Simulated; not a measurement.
# Rb_K in KS (P-62m): charge-transition levels and formation energies, part 2 of 2

Charge states of Rb_K in KS (P-62m), set against the band edges. Model: a cell of 24 host atoms with 1 K taken out and 1 Rb put in.

Place-levels on PBEsol runs: charge-transition levels and formation energies with image-charge correction and potential alignment at the atomic sites; PAW set soft_1.

So far. Step 6 (Levels against the band edges, PBEsol, k-mesh 1x1x1 …): Under PBEsol the gap is 1.42 eV, (+1/0) -0.03 (outside the gap) (with band filling), (0/−1) 1.72 (outside the gap) (with band filling) eV; the stage before (PBEsol, at other k-points) gave a gap of 1.42 eV and levels within 0.24 eV of these.

## Step 8: Placing the levels, PBEsol, k-mesh 2x2x2 Gamma

The energy is taken again at a 2×2×2 Γ-centred mesh, on the same structure.

Input file qm1_M1.s3/input.yaml:

```yaml
crystal:
  checkpoint: "../qm1_M1.relax.run"
  host: checkpoint
total_charge: -1
basis:
  ecutwfc: 420
  xc_grid: 2
hamiltonian:
  xc: pbesol
  pseudopotentials: { kind: paw, paw: { folder: soft_1 }, xc_functional: pbe }
kpoints:
  mp_grid: { grid: [2, 2, 2] }
magnetization:
  spin_polarized: true
  initial_magnetization: 1
  spin_locking: { lock_magnetization: hard }
scf:
  occupations: { method: fermi_dirac, width: 0.01 }
  max_iter: 80
output:
  forces: true
  eigenvalues: true
  charged_corrections:
    epsilon: [2.94, 2.94, 3.85]
    static_epsilon: [5.17, 5.17, 7.31]
    defect_position: [0.345182, 0.654818, 0.654818]
checkpoint:
  read: "../qm1_M1.relax.run"
  write: "../qm1_M1.s3.run"
  compress: false
  write_wavefunctions: false
  write_every: 100000
```

Wall time 36 s (4 threads of Arm Neoverse V1, shared host); peak memory 2.4 GiB; 2.4 min of CPU time.

Input file levels.s3.yaml:

```yaml
host:
  run: host.s3.run
  levels_from: { run: edges.s3.run }
states: [qm1_M1.s3.run, q0.s3.run, qp1_M1.s3.run]
geometry_from:
  qm1_M1.s3.run: qm1_M1.relax.run
  q0.s3.run: q0.relax.run
  qp1_M1.s3.run: qp1_M1.relax.run
  host.s3.run: host.relax.run
chemical_potentials:
  K:
    energy: -1516.030681
    dataset: <sha256 of the dataset>
  Rb:
    energy: -3217.00548
    dataset: <sha256 of the dataset>
```

Started as:

```
> dft place-levels levels.s3.yaml -- --threads 4 --pin off --max-ram 15073MiB
```

Numbers of over 12 decimals in the logs are rounded to 6 here.

What it wrote:

```text
(+1/0) 0.000 eV above the valence edge (-0.377 eV without the band-filling correction), 1.419 eV under the conduction edge
(0/-1) 1.831 eV above the valence edge, in the conduction band
formation energy of charge +1: +0.104 eV with the Fermi level at the valence edge
formation energy of charge 0: +0.104 eV with the Fermi level at the valence edge
formation energy of charge -1: +1.935 eV with the Fermi level at the valence edge
[...]
[... the lines on each state left out ...]
```

Wall time 0.17 s (4 threads).

Under PBEsol the gap is 1.42 eV, (+1/0) 0.00 (with band filling), (0/−1) 1.83 (outside the gap) eV; the stage before (PBEsol, at other k-points) gave a gap of 1.42 eV and levels within 0.26 eV of these.

## Step 9: Placing the levels, PBEsol, k-mesh 3x3x3 Gamma

The energy is taken again at a 3×3×3 Γ-centred mesh, on the same structure.

qm1_M1.s4/input.yaml, as its differences from qm1_M1.s3/input.yaml of step 8:

```diff
@@ -11,3 +11,3 @@
 kpoints:
-  mp_grid: { grid: [2, 2, 2] }
+  mp_grid: { grid: [3, 3, 3] }
 magnetization:
@@ -28,3 +28,3 @@
   read: "../qm1_M1.relax.run"
-  write: "../qm1_M1.s3.run"
+  write: "../qm1_M1.s4.run"
   compress: false
```

Elapsed: 2.1 min, on 4 threads; peak memory 2.9 GiB.

Input file levels.s4.yaml:

```yaml
host:
  run: host.s4.run
  levels_from: { run: edges.s4.run }
states: [qm1_M1.s4.run, q0.s4.run, qp1_M1.s4.run]
geometry_from:
  qm1_M1.s4.run: qm1_M1.relax.run
  q0.s4.run: q0.relax.run
  qp1_M1.s4.run: qp1_M1.relax.run
  host.s4.run: host.relax.run
chemical_potentials:
  K:
    energy: -1516.030681
    dataset: <sha256 of the dataset>
  Rb:
    energy: -3217.00548
    dataset: <sha256 of the dataset>
```

Started as:

```
> dft place-levels levels.s4.yaml -- --threads 4 --pin off --max-ram 15073MiB
```

What it wrote:

```text
[...]
formation energy of charge +1: +0.106 eV with the Fermi level at the valence edge
formation energy of charge 0: +0.104 eV with the Fermi level at the valence edge
formation energy of charge -1: +1.869 eV with the Fermi level at the valence edge
[...]
[... the lines on each state left out ...]
```

It took 0.18 s on 4 threads.

Under PBEsol the gap is 1.42 eV, (+1/0) 0.00 (with band filling), (0/−1) 1.77 (outside the gap) (with band filling) eV; the stage before (PBEsol, at other k-points) gave a gap of 1.42 eV and levels within 0.07 eV of these.

## Step 10: The ladder

Levels between neighbouring charges, in eV above each run's own valence top:

```tsv
	gap (eV)	(+1/0)	(0/−1)	CPU time a state at this stage (restarts are quicker than cold starts)
PBEsol, 2×2×2 shifted mesh	1.42	-0.02	1.71	2.5 min
k-mesh 1x1x1 Gamma	1.42	-0.01	1.48	7.3 s
k-mesh 1x1x1 quarter point	1.42	-0.03	1.72	38 s
k-mesh 1x1x1 zone corner	1.42	-0.05	1.57	26 s
k-mesh 2x2x2 Gamma	1.42	0.00	1.83	1.8 min
k-mesh 3x3x3 Gamma	1.42	0.00	1.77	6.9 min
```

Cost of the single points in the series (mean over the states), on Arm Neoverse V1, shared host:

```tsv
setting	threads	wall time	peak memory (GiB)	SCF cycles	plane waves
k-mesh 1x1x1 Gamma	4	2.1 s	0.83	2	13781
k-mesh 1x1x1 quarter point	4	9.8 s	1.2	9	13781
k-mesh 1x1x1 zone corner	4	7 s	1.1	16	13781
k-mesh 2x2x2 Gamma	4	28 s	2.4	11	13781
k-mesh 3x3x3 Gamma	4	1.8 min	2.9	9	13781
```

## Step 11: Outcome

| Item | Value |
| --- | --- |
| gap of the host | 1.42 eV (PBEsol) |
| level (plus 1/0) | 0.02 eV below the valence top (-0.39 eV above the valence top without the band-filling term) |
| level (0/minus 1) | 1.71 eV above the valence top, past the conduction bottom |
| lowest of the charges placed, just above the valence top (0.02 eV) | 0 |
| lowest of the charges placed, just below the conduction bottom (0.02 eV) | 0 |
| lowest formation energy at mid-gap of the charges run, elemental references | 0.10 eV |

In words: Of the charges placed (−1, 0 and +1), 0 is the lowest from 0.02 eV above the valence top to 0.02 eV below the conduction bottom, a gap of 1.42 eV. States placed: +1 at 1 μB; 0 at 0 μB; −1 at 1 μB. Other spin states or structures, where not listed, weren't placed. The program finds carriers beyond a band edge of the host and adds a band-filling term at charge +1 (-0.37 eV); steps to such a charge show no bound level, and a defect level inside a band would be read the same way. Against the last setting (k-mesh 3x3x3 Gamma) the levels differ by up to 0.28 eV at k-mesh 1x1x1 Gamma, 0.04 eV at k-mesh 1x1x1 quarter point, 0.19 eV at k-mesh 1x1x1 zone corner, 0.07 eV at k-mesh 2x2x2 Gamma; coarse members of the series are not the defect's levels. Rb is taken at its element; compounds, which aren't counted here, bound the chemical potentials and would shift these formation energies. Going from the zone centre alone to a 2×2×2 shifted mesh moves the levels that carry no band-filling term by up to 0.23 eV and formation energies against the elements by up to 0.22 eV; band-filling terms, which differ between samplings, are in these energies. The program doubts the alignment of potentials for at least one state, a sign that the cell is small. Limits: the images are only 8.5 Å apart; PBEsol makes the gap too small and tends to spread out bound carriers; force components of up to 0.22 eV/Å remain in a run at the final settings.

[Logs are printed without paths, hosts, clocks, repeated set-up lines and the standing remarks that a program may print on its own settings, such as how far it seeks lower states.]

[Hosts, paths, dates, database ids (printed as entryN), source tags and the programs' standing remarks are cut or masked in the printed files.]

[Where a table of states has a column of steps, it counts the stored structures, which are thinned; the runs took as many ionic steps or more.]

[A defect's name tells the site on which it was built; relaxed atoms can leave that site.]

[For some hosts the program warned that the k-mesh of the response run may be too coarse for force constants and the static dielectric constant; such warnings are not shown here.]
